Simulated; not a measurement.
## V_N in GaN (F-43m), charge 0

One charge state (0) of a vacancy in GaN (F-43m), run in a cell of 54 host atoms with 1 N taken out.

Method: plane-wave PAW DFT, r2SCAN; relaxation and single points of a defect supercell.

**1. The structure**

The cell holds 53 atoms: 27 Ga and 26 N. Cell: a = 9.685 Å, b = 9.685 Å, c = 9.685 Å, α = 60.0°, β = 60.0°, γ = 60.0°. It derives from GaN (space group F-43m). Nearest the centre at fractional (0.417, 0.417, 0.417): Ga28 at 1.98 Å, Ga32 at 1.98 Å, Ga44 at 1.98 Å, Ga27 at 1.98 Å, N45 at 3.23 Å, N33 at 3.23 Å, N16 at 3.23 Å, N39 at 3.23 Å.

As a file:

```xyz
53
Lattice="0.0000 6.8485 6.8485 6.8485 0.0000 6.8485 6.8485 6.8485 0.0000" Properties=species:S:1:pos:R:3 pbc="T T T"
Ga    0.0000    0.0000    0.0000
N     1.1414    1.1414    1.1414
Ga    2.2828    2.2828    0.0000
N     3.4243    3.4243    1.1414
Ga    4.5657    4.5657    0.0000
N     5.7071    5.7071    1.1414
Ga    2.2828    0.0000    2.2828
N     3.4243    1.1414    3.4243
Ga    4.5657    2.2828    2.2828
N     5.7071    3.4243    3.4243
Ga    6.8485    4.5657    2.2828
N     7.9899    5.7071    3.4243
Ga    4.5657    0.0000    4.5657
N     5.7071    1.1414    5.7071
Ga    6.8485    2.2828    4.5657
N     7.9899    3.4243    5.7071
Ga    9.1313    4.5657    4.5657
N    10.2728    5.7071    5.7071
Ga    0.0000    2.2828    2.2828
N     1.1414    3.4243    3.4243
Ga    2.2828    4.5657    2.2828
N     3.4243    5.7071    3.4243
Ga    4.5657    6.8485    2.2828
N     5.7071    7.9899    3.4243
Ga    2.2828    2.2828    4.5657
N     3.4243    3.4243    5.7071
Ga    4.5657    4.5657    4.5657
Ga    6.8485    6.8485    4.5657
N     7.9899    7.9899    5.7071
Ga    4.5657    2.2828    6.8485
N     5.7071    3.4243    7.9899
Ga    6.8485    4.5657    6.8485
N     7.9899    5.7071    7.9899
Ga    9.1313    6.8485    6.8485
N    10.2728    7.9899    7.9899
Ga    0.0000    4.5657    4.5657
N     1.1414    5.7071    5.7071
Ga    2.2828    6.8485    4.5657
N     3.4243    7.9899    5.7071
Ga    4.5657    9.1313    4.5657
N     5.7071   10.2728    5.7071
Ga    2.2828    4.5657    6.8485
N     3.4243    5.7071    7.9899
Ga    4.5657    6.8485    6.8485
N     5.7071    7.9899    7.9899
Ga    6.8485    9.1313    6.8485
N     7.9899   10.2728    7.9899
Ga    4.5657    4.5657    9.1313
N     5.7071    5.7071   10.2728
Ga    6.8485    6.8485    9.1313
N     7.9899    7.9899   10.2728
Ga    9.1313    9.1313    9.1313
N    10.2728   10.2728   10.2728
```

The host's dielectric constants go in as inputs: 6.00 for the electrons alone, 10.56 with the ions, computed on the host (DFPT, PBEsol, on the r2SCAN cell), and a cell off the functional's own equilibrium shifts the ionic part.

The relaxed host is scaled by +1.5 % along all axes; the dielectric constants are those of the unstrained host.

The cell's shortest repeat is 9.7 Å.

Spin is on, and the cell's moment is fixed at 1 μB.

**2. Relaxation, r2SCAN**

Each atom starts 0.05 Å or so off its site in a random direction: a symmetric start keeps its symmetry, and would miss off-centre moves and Jahn–Teller distortions. Forces are taken on a 2×2×2 shifted mesh. The electron count is odd, so at least one spin is unpaired; this run locks the moment at 1 μB.

File q0_M1.relax/input.yaml:

```yaml
crystal:
  lattice:
    - [0.0, 2.2828334, 2.2828334]
    - [2.2828334, 0.0, 2.2828334]
    - [2.2828334, 2.2828334, 0.0]
  atoms:
    - { symbol: Ga, position: [0.0, 0.0, 0.0] }
    - { symbol: "N", position: [0.25, 0.25, 0.25] }
  supercell: [3, 3, 3]
  defects: [{ vacancy: 27 }]
basis:
  ecutwfc: 500
  xc_grid: 2
hamiltonian:
  xc: r2scan
  pseudopotentials: { kind: paw, paw: { folder: soft_1 } }
kpoints:
  mp_grid: { grid: [2, 2, 2], shift: [0.5, 0.5, 0.5] }
magnetization:
  spin_polarized: true
  initial_magnetization: 1
  spin_locking: { lock_magnetization: hard }
scf:
  occupations: { method: fixed }
  max_iter: 60
output:
  forces: true
  charged_corrections: { epsilon: 6.0, static_epsilon: 10.56 }
relax:
  f_tol: 0.02
  max_steps: 80
  random_displacement: { amplitude: 0.05, seed: 333 }
checkpoint:
  write: "../q0_M1.relax.run"
  compress: false
  write_wavefunctions: true
  write_every: 100000
```

On the command line:

```console
> dft run input.yaml --threads 4 --pin off --max-ram 15073MiB --backend cpu --events-out ev --progress --plain --runs-dir out
```

Numbers of over 12 decimals in the logs are rounded to 6 here.

What it wrote:

```text
[... repeated set-up lines and file paths are left out, and long positions are rounded to six places ...]
Warning: This run holds its total moment fixed (magnetization.spin_locking.lock_magnetization: hard) and mixes its density by anderson or broyden (scf.mixing.algorithm, typed or taken by auto). [...]
Engine: dft, aarch64-unknown-linux-gnu
Pseudopotentials: kind: paw
Pseudopotential: Ga, paw, valence charge 13, recommended cutoff 500 eV (meta_gga), soft_1/Ga.paw
Pseudopotential: N, paw, valence charge 5, recommended cutoff 500 eV (meta_gga), soft_1/N.paw
Functional definition: r2SCAN
  parameter k0 = 0.174
  parameter k1 = 0.065
  parameter a1 = 4.9479
  exchange = r2scan_x(k0 = k0, k1 = k1, a1 = a1)
  correlation = r2scan_c
Crystal: 53 atoms, lattice volume = 642.416 Å³
Basis set: ecut = 500 eV, 16361 PW (Γ), exchange–correlation on 144×144×144 points (8 copies of the dense FFT grid, shifted against one another)
Bands: 294, of which v1, the nominal top of the filled ones, is band 241 counted from 1 (240 counted from 0)
Symmetry: 1 space group operations
k-points: 4 of 8 (time reversal used)
Non-local potential: Ga, projectors of the file, l = 0: 2, l = 1: 2, l = 2: 3, l = 3: 1
Non-local potential: N, projectors of the file, l = 0: 2, l = 1: 2, l = 2: 1
PAW form: soft (Blöchl's): semilocal exchange-correlation on the pseudo side does not see the compensation charge
PAW frozen core: Ga, regenerated for the run's functional (the file was generated under x = pbe(κ = 0.804, μ = 0.219515), c = pbe(β = 0.066725))
PAW frozen core: N, regenerated for the run's functional (the file was generated under x = pbe(κ = 0.804, μ = 0.219515), c = pbe(β = 0.066725))
PAW one-centre angular grid: Ga, 590 points (default); XC on 160 Gauss nodes
PAW one-centre angular grid: N, 302 points (default); XC on 160 Gauss nodes
Initial density: superposition of atomic densities (chi_scale 0.1, normalization cell, long waves kept (reshape's long-wave potential 0.24 eV rms))
Starting moments: Σ|m| = 1 μB on 53 of 53 sites
Initial wavefunctions: pseudopotential atomic-orbital guess
Functional: x = r2scan, c = r2scan; τ floored in thin density (d = 2e-4 eV/Å³)
SCF iter   1: F=—  HF=-112382.269141 eV  |F-HF|=—  |Δ(HF+E_count)|=         —  Δρ=5.49e-2 (↑5.22e-2 ↓5.49e-2)  dr2=5.86e1  dr2_τ=1.61e0  dr2_m=3.72e-2  M=1.000 μB ∫|m|=1.030 μB  β_m=1.20  ethr=3.10e-3  ⟨swp⟩=4.0  Hψ=6176  notcnv=0  defer=384
preconditioner: auto → Resta (q_TF=auto, 2.600 Å⁻¹)  ε∞=4.4  [insulator: Δε(μ)=0.431 eV  Ē_g=17.437 eV  n_scr=180 (ndim 8)  ℏωp=32.1 eV  f_vac=0.000  ε∞_Penn≈4.4]
spin=Collinear: Resta preconditioning applied to the charge; magnetization (m = ρ↑ − ρ↓) channel mixes plain (no charge-response kernel on spin).
SCF iter   2: F=—  HF=-112372.969252 eV  |F-HF|=—  |Δ(HF+E_count)|=    9.30e0  Δρ=3.45e-2 (↑3.45e-2 ↓3.41e-2)  dr2=2.07e1  dr2_τ=8.92e-2  dr2_m=1.33e-3  M=1.000 μB ∫|m|=1.096 μB  β_m=1.20  ethr=3.10e-3  ⟨swp⟩=2.0  Hψ=3163  notcnv=0  defer=400  κ⁻¹=1.0e0(r=1)
SCF iter   3: F=—  HF=-112371.460604 eV  |F-HF|=—  |Δ(HF+E_count)|=    1.51e0  Δρ=1.65e-2 (↑1.60e-2 ↓1.65e-2)  dr2=3.77e0  dr2_τ=2.08e-2  dr2_m=1.33e-3  M=1.000 μB ∫|m|=1.135 μB  β_m=1.20  ethr=3.10e-3  ⟨swp⟩=2.0  Hψ=2621  notcnv=0  defer=406  κ⁻¹=7.8e-2(r=2)
SCF iter   4: F=—  HF=-112371.365718 eV  |F-HF|=—  |Δ(HF+E_count)|=   9.49e-2  Δρ=8.48e-3 (↑8.48e-3 ↓8.31e-3)  dr2=1.08e0  dr2_τ=9.63e-3  dr2_m=4.03e-4  M=1.000 μB ∫|m|=1.125 μB  β_m=1.20  ethr=7.84e-4  ⟨swp⟩=2.0  Hψ=2367  notcnv=0  defer=411  κ⁻¹=1.3e-2(r=3)
SCF iter   5: F=—  HF=-112371.302990 eV  |F-HF|=—  |Δ(HF+E_count)|=   6.27e-2  Δρ=2.40e-3 (↑2.40e-3 ↓2.03e-3)  dr2=6.30e-2  dr2_τ=3.90e-4  dr2_m=4.17e-4  M=1.000 μB ∫|m|=1.111 μB  β_m=1.20  ethr=2.24e-4  ⟨swp⟩=2.9  Hψ=3762  notcnv=0  defer=409  κ⁻¹=3.1e-4(r=4)
SCF iter   6: F=—  HF=-112371.337630 eV  |F-HF|=—  |Δ(HF+E_count)|=   3.46e-2  Δρ=1.62e-3 (↑1.28e-3 ↓1.62e-3)  dr2=2.65e-2  dr2_τ=1.22e-4  dr2_m=3.13e-4  M=1.000 μB ∫|m|=1.116 μB  β_m=1.20  ethr=1.31e-5  ⟨swp⟩=2.9  Hψ=3557  notcnv=0  defer=412  κ⁻¹=2.9e-4(r=5)
SCF iter   7: F=—  HF=-112371.354604 eV  |F-HF|=—  |Δ(HF+E_count)|=   1.70e-2  Δρ=2.95e-4 (↑2.89e-4 ↓2.95e-4)  dr2=1.74e-3  dr2_τ=6.99e-6  dr2_m=1.55e-5  M=1.000 μB ∫|m|=1.116 μB  β_m=1.20  ethr=5.51e-6  ⟨swp⟩=2.0  Hψ=3900  notcnv=0  defer=412  κ⁻¹=1.3e-5(r=6)
SCF iter   8: F=—  HF=-112371.354786 eV  |F-HF|=—  |Δ(HF+E_count)|=   1.82e-4  Δρ=1.43e-4 (↑1.43e-4 ↓1.37e-4)  dr2=3.76e-4  dr2_τ=2.43e-6  dr2_m=2.43e-6  M=1.000 μB ∫|m|=1.112 μB  β_m=1.20  ethr=3.63e-7  ⟨swp⟩=2.0  Hψ=3988  notcnv=0  defer=407  κ⁻¹=5.7e-6(r=7)
SCF iter   9: F=—  HF=-112371.355193 eV  |F-HF|=—  |Δ(HF+E_count)|=   4.07e-4  Δρ=6.43e-5 (↑5.91e-5 ↓6.43e-5)  dr2=3.47e-5  dr2_τ=4.92e-7  dr2_m=1.03e-6  M=1.000 μB ∫|m|=1.112 μB  β_m=1.20  ethr=7.81e-8  ⟨swp⟩=2.0  Hψ=3888  notcnv=0  defer=412  κ⁻¹=1.2e-6(r=8)
SCF iter  10: F=—  HF=-112371.355300 eV  |F-HF|=—  |Δ(HF+E_count)|=   1.07e-4  Δρ=4.10e-5 (↑4.10e-5 ↓3.85e-5)  dr2=1.35e-5  dr2_τ=1.45e-7  dr2_m=7.86e-8  M=1.000 μB ∫|m|=1.113 μB  β_m=1.20  ethr=2.08e-9  ⟨swp⟩=4.0  Hψ=6716  notcnv=0  κ⁻¹=4.2e-7(r=8)
SCF iter  11: F=—  HF=-112371.355343 eV  |F-HF|=—  |Δ(HF+E_count)|=   4.25e-5  Δρ=2.34e-5 (↑2.29e-5 ↓2.34e-5)  dr2=5.25e-6  dr2_τ=4.60e-8  dr2_m=5.93e-8  M=1.000 μB ∫|m|=1.113 μB  β_m=1.20  ethr=2.08e-9  ⟨swp⟩=3.0  Hψ=6231  notcnv=0  κ⁻¹=6.7e-7(r=8)
SCF iter  12: F=-112371.355356 eV  HF=-112371.355356 eV  |F-HF|=1.18e-7  |Δ(HF+E_count)|=   1.28e-5  Δρ=6.65e-6 (↑5.98e-6 ↓6.65e-6)  dr2=7.35e-7  dr2_τ=4.67e-9  dr2_m=2.11e-8  M=1.000 μB ∫|m|=1.113 μB  ethr=1.09e-9  ⟨swp⟩=3.0  Hψ=6230  notcnv=0
SCF 1 converged in 12 iterations: F = -112371.355356 eV  dr2 = 7.35e-7
  greatest PAW one-centre occupation: 0.994 electrons in one spin orbital (limit 2), on the Ga atom at site 26 (counted from 0), in its partial waves of l = 2
relax step   1: F+E_penalty+E_count = -112371.35535564 eV  Δ(F+E_penalty+E_count) = +0.000e0 eV  max|allowed force component| = 1.263e0 eV/Å  Δτ_max = 0.0000 Å  (12 SCF iters, dr2 threshold 1.00e-5 eV, accepted)
[... the SCF cycles and remarks between the steps are left out from here to the last step ...]
relax step   2: F+E_penalty+E_count = -112372.09738157 eV  Δ(F+E_penalty+E_count) = -7.420e-1 eV  max|allowed force component| = 7.402e-1 eV/Å  Δτ_max = 0.0560 Å  (7 SCF iters, dr2 threshold 9.97e-5 eV, accepted)
relax step   3: F+E_penalty+E_count = -112372.41932890 eV  Δ(F+E_penalty+E_count) = -3.219e-1 eV  max|allowed force component| = 3.713e-2 eV/Å  Δτ_max = 0.0394 Å  (8 SCF iters, dr2 threshold 3.42e-5 eV, accepted)
relax step   4: F+E_penalty+E_count = -112372.41960057 eV  Δ(F+E_penalty+E_count) = -2.717e-4 eV  max|allowed force component| = 5.118e-2 eV/Å  Δτ_max = 0.0109 Å  (9 SCF iters, accepted)
SCF iter   1: F=—  HF=-112372.419527 eV  |F-HF|=—  |Δ(HF+E_count)|=         —  Δρ=3.24e-4 (↑2.91e-4 ↓3.24e-4)  dr2=9.81e-4  dr2_τ=6.25e-4  dr2_m=7.14e-6  M=1.000 μB ∫|m|=1.110 μB  β_m=1.20  ethr=2.49e-6  ⟨swp⟩=5.0  Hψ=5369  notcnv=0  defer=412
SCF iter   2: F=—  HF=-112372.420487 eV  |F-HF|=—  |Δ(HF+E_count)|=   9.60e-4  Δρ=2.22e-4 (↑2.22e-4 ↓2.15e-4)  dr2=4.29e-4  dr2_τ=1.09e-6  dr2_m=3.31e-7  M=1.000 μB ∫|m|=1.110 μB  β_m=1.20  ethr=2.04e-7  ⟨swp⟩=2.0  Hψ=4516  notcnv=0  defer=412  κ⁻¹=1.0e0(r=1)
SCF iter   3: F=—  HF=-112372.420452 eV  |F-HF|=—  |Δ(HF+E_count)|=   3.49e-5  Δρ=1.27e-4 (↑1.21e-4 ↓1.27e-4)  dr2=1.47e-4  dr2_τ=5.95e-7  dr2_m=1.26e-7  M=1.000 μB ∫|m|=1.110 μB  β_m=1.20  ethr=8.92e-8  ⟨swp⟩=2.0  Hψ=2058  notcnv=0  defer=384  κ⁻¹=9.0e-2(r=2)
SCF iter   4: F=—  HF=-112372.420464 eV  |F-HF|=—  |Δ(HF+E_count)|=   1.27e-5  Δρ=2.44e-5 (↑2.44e-5 ↓2.43e-5)  dr2=1.59e-5  dr2_τ=8.17e-8  dr2_m=7.48e-8  M=1.000 μB ∫|m|=1.110 μB  β_m=1.20  ethr=3.05e-8  ⟨swp⟩=2.1  Hψ=3712  notcnv=0  defer=384  κ⁻¹=4.7e-3(r=3)
SCF iter   5: F=—  HF=-112372.420454 eV  |F-HF|=—  |Δ(HF+E_count)|=   1.05e-5  Δρ=1.56e-5 (↑1.56e-5 ↓1.43e-5)  dr2=6.07e-6  dr2_τ=1.86e-8  dr2_m=3.78e-8  M=1.000 μB ∫|m|=1.110 μB  β_m=1.20  ethr=3.31e-9  ⟨swp⟩=2.0  Hψ=2596  notcnv=0  defer=384  κ⁻¹=2.0e-3(r=4)
SCF iter   6: F=—  HF=-112372.420455 eV  |F-HF|=—  |Δ(HF+E_count)|=   1.41e-6  Δρ=8.73e-6 (↑7.47e-6 ↓8.73e-6)  dr2=1.53e-6  dr2_τ=6.21e-9  dr2_m=1.57e-8  M=1.000 μB ∫|m|=1.110 μB  β_m=1.20  ethr=1.26e-9  ⟨swp⟩=2.0  Hψ=2596  notcnv=0  defer=384  κ⁻¹=6.3e-4(r=5)
SCF iter   7: F=—  HF=-112372.420455 eV  |F-HF|=—  |Δ(HF+E_count)|=   8.50e-8  Δρ=2.22e-6 (↑2.22e-6 ↓2.02e-6)  dr2=1.02e-7  dr2_τ=4.87e-10  dr2_m=2.23e-9  M=1.000 μB ∫|m|=1.110 μB  β_m=1.20  ethr=3.18e-10  ⟨swp⟩=2.0  Hψ=2604  notcnv=0  defer=384  κ⁻¹=1.2e-4(r=6)
SCF iter   8: F=-112372.420455 eV  HF=-112372.420455 eV  |F-HF|=9.57e-8  |Δ(HF+E_count)|=   7.59e-8  Δρ=1.42e-6 (↑1.42e-6 ↓1.39e-6)  dr2=4.36e-8  dr2_τ=2.03e-10  dr2_m=6.48e-11  M=1.000 μB ∫|m|=1.110 μB  ethr=2.08e-11  ⟨swp⟩=3.1  Hψ=6143  notcnv=0
SCF 5 converged in 8 iterations: F = -112372.420455 eV  dr2 = 4.36e-8
relax step   5: F+E_penalty+E_count = -112372.42045539 eV  Δ(F+E_penalty+E_count) = -8.548e-4 eV  max|allowed force component| = 6.825e-3 eV/Å  Δτ_max = 0.0052 Å  (8 SCF iters, accepted)
NSCF: frozen V_eff on 4 k-points
the band table was solved once a step of the walk had ended and its energy, with any forces and stress, was formed, with the checks that follow a solve (9103 applications of the Hamiltonian). They found nothing against the state; [...]
iter 1 solved again at ethr=9.09e-12 eV; its pass at ethr=3.10e-3 eV (dr2=4.37e-8 eV) is discarded
SCF iter   1: F=—  HF=-112372.420455 eV  |F-HF|=—  |Δ(HF+E_count)|=         —  Δρ=1.42e-6 (↑1.42e-6 ↓1.39e-6)  dr2=4.36e-8  dr2_τ=2.03e-10  dr2_m=6.45e-11  M=1.000 μB ∫|m|=1.110 μB  β_m=1.20  ethr=9.09e-12  ⟨swp⟩=1.0  Hψ=6552  notcnv=0
SCF iter   2: F=-112372.420455 eV  HF=-112372.420455 eV  |F-HF|=5.36e-8  |Δ(HF+E_count)|=   5.32e-8  Δρ=1.11e-6 (↑1.09e-6 ↓1.11e-6)  dr2=2.66e-8  dr2_τ=1.14e-10  dr2_m=1.14e-11  M=1.000 μB ∫|m|=1.110 μB  ethr=9.07e-12  ⟨swp⟩=3.0  Hψ=4362  notcnv=0
SCF 6 converged in 2 iterations: F = -112372.420455 eV  dr2 = 2.66e-8
NSCF: frozen V_eff on 4 k-points
the band table was solved once a step of the walk had ended and its energy, with any forces and stress, was formed, with the checks that follow a solve (7083 applications of the Hamiltonian). They found nothing against the state; [...]
SCF converged after 2 iterations
Stability not checked: this state was not tested for a lower state beside it, because the mixer in use, unlike msr1, does not test its closes by its own steps (another_mixer; see scf.mixing.algorithm and scf.lower_state_search)
Magnetization: 1.0000 μB (241.0000 up, 240.0000 down)
Absolute magnetization: 1.0698 μB (∫|ρ↑−ρ↓|, with the PAW one-centre terms)
Spin contamination: 0.0036 ħ² per cell (⟨S²⟩ above its minimum at these occupations)
Per-site moments (μB) at R_I (Å): [(0.000837275, 0.815168), (0.00685853, 0.814186), (0.00520863, 0.814186), [... 50 left out ...]
Free energy (F): -112372.420455 eV
Harris-Foulkes:  -112372.420455 eV  (|F-HF|=5.36e-8)
Internal energy: -112372.420455 eV  (E = F + TS)
E sigma→0 (E₀):  -112372.420455 eV
Fermi energy:    11.228162 (↑ 11.228162, ↓ 8.749504) eV
--- Per-component energies (eV) ---
  E_band       = -768.411418
  E_kinetic    = 6311.381793
  E_local      = -39264.888218  (includes V_loc(G=0)·N_el)
  E_nonlocal   = -1476.587836
  E_hartree    = 24646.131857
  E_xc         = -3050.449755
  E_vxc        = -3672.277862  (∫ρ·V_xc dr)
  E_paw        = -57671.807220  (= ΣΔE_a)
  E_vpaw       = -12159.491958  (= ΣTr[D̂ρ^β])
  E_aug_tail   = -0.000107  (compensation charges beyond the density's cutoff)
  E_vtau       = 201.189803  (kinetic-family band-sum trace: ∫τ·v_τ [+ j·A + Jᵃ·Aᵃ] dr)
  E_ewald      = -41847.799520
  E_core_change = -18.401449  (= ΣΔE_core)
  E_smearing   = -0.000000  (= −TS)
  E_closure    = 0.000000  (closes the sum)
  Σ components = -112372.420455   (vs F -112372.420455, Δ=0.00e0)
--- Forces (eV/Å), atoms counted from 1 ---
  atom   1  Ga    -0.00044229    -0.00001155     0.00015332
  atom   2  N      0.00048083     0.00041413     0.00096778
  [... 7 atoms left out ...]
  atom  10  N      0.00164408    -0.00561837    -0.00355293
  [... 1 atom left out ...]
  atom  12  N     -0.00290040     0.00096747     0.00306648
  [... 3 atoms left out ...]
  atom  16  N     -0.00236645     0.00273209     0.00228860
  [... 7 atoms left out ...]
  atom  24  N      0.00028933    -0.00033407     0.00029798
  [... 2 atoms left out ...]
  atom  27  Ga     0.00459348     0.00563285     0.00691982
  atom  28  Ga    -0.00003016    -0.00058047    -0.00156163
  atom  29  N     -0.00387282    -0.00240667    -0.00103131
  [... 1 atom left out ...]
  atom  31  N      0.00180663     0.00179109     0.00014343
  atom  32  Ga     0.00117252    -0.00313104     0.00194460
  [... 11 atoms left out ...]
  atom  44  Ga    -0.00196385    -0.00087896    -0.00020773
  [... 9 atoms left out ...]
  max |Σ_I F_I| component: 6.55e-3 eV/Å
--- Band table (eV; the first three rows and the last of 8) ---
  k-point 0 ↑: bands = ["-7.6648", "-7.2567", "-7.1047", "-7.1046", [... 286 left out ...] "17.6621", "17.8861", "18.3296", "18.3732"]
  k-point 1 ↑: bands = ["-7.5011", "-7.3629", "-7.2332", "-7.1650", [... 286 left out ...] "17.3790", "17.9179", "17.9833", "18.0655"]
  [... further k-points left out ...]
--- Relaxed structure (5 steps of the walk, 5 accepted, 0 SCFs on fresh bases) ---
  F+E_penalty+E_count = -112372.42045539 eV   max|allowed force component| = 6.825e-3 eV/Å
  atoms:
    - { symbol: Ga, position: [-0.000184, 2.228635818421239e-5, 0.000784] }
    - { symbol: N, position: [0.083246, 0.083435, 0.084209] }
    [... 7 atoms left out ...]
    - { symbol: N, position: [0.083526, 0.416988, 0.417747] }
    [... 1 atom left out ...]
    - { symbol: N, position: [0.082303, 0.416955, 0.751096] }
    [... 3 atoms left out ...]
    - { symbol: N, position: [0.082317, 0.750320, 0.417708] }
    [... 7 atoms left out ...]
    - { symbol: N, position: [0.416702, 0.082614, 0.751057] }
    [... 2 atoms left out ...]
    - { symbol: Ga, position: [0.333082, 0.333355, 0.334067] }
    - { symbol: Ga, position: [0.332721, 0.333019, 0.666516] }
    - { symbol: N, position: [0.416373, 0.416637, 0.750229] }
    [... 1 atom left out ...]
    - { symbol: N, position: [0.416726, 0.750281, 0.083333] }
    - { symbol: Ga, position: [0.332760, 0.665659, 0.333774] }
    [... 11 atoms left out ...]
    - { symbol: Ga, position: [0.665557, 0.332985, 0.333726] }
    [... 9 atoms left out ...]
```

Wall time 11 min (4 threads of Arm Neoverse V2, shared host); peak memory 6.2 GiB; 40 min of CPU time.

Relaxation path:

```tsv
step	energy less that of the first step (eV)	largest force component (eV/Å)
1	0.0000	1.2630
2	-0.7420	0.7402
3	-1.0640	0.0371
4	-1.0642	0.0512
5	-1.0651	0.0068
```

The atoms that moved most (Å, from the sites as typed, ahead of the random displacement, the mean shift of all atoms taken out):

```tsv
atom	dx	dy	dz	length
Ga32	-0.009	-0.004	-0.009	0.013
Ga28	-0.008	-0.008	-0.004	0.012
Ga44	-0.004	-0.008	-0.008	0.012
N22	0.006	0.005	0.006	0.009
N10	0.005	0.006	0.005	0.009
N26	0.005	0.005	0.005	0.009
Ga3	0.002	0.002	0.007	0.007
Ga7	0.002	0.007	0.002	0.007
```

The largest force component ends at 0.0068 eV/Å, within the tolerance of 0.02 eV/Å. The energy fell by 1.07 eV, counted from the randomly displaced start.

Neighbours of the ideal centre at the end:

```tsv
atom	distance (Å)
Ga44	1.968
Ga32	1.969
Ga27	1.973
Ga28	1.976
N26	3.215
N22	3.219
N10	3.220
N45	3.224
N33	3.225
N29	3.229
N43	3.229
N31	3.230
N39	3.233
N16	3.235
N24	3.237
N12	3.239
```

(Continued in part 2 of 2.)

[Logs are printed without paths, hosts, clocks, repeated set-up lines and the standing remarks that a program may print on its own settings, such as how far it seeks lower states.]

[Hosts, paths, dates, database ids (printed as entryN), source tags and the programs' standing remarks are cut or masked in the printed files.]

[A defect's name tells the site on which it was built; relaxed atoms can leave that site.]

[For some hosts the program warned that the k-mesh of the response run may be too coarse for force constants and the static dielectric constant; such warnings are not shown here.]
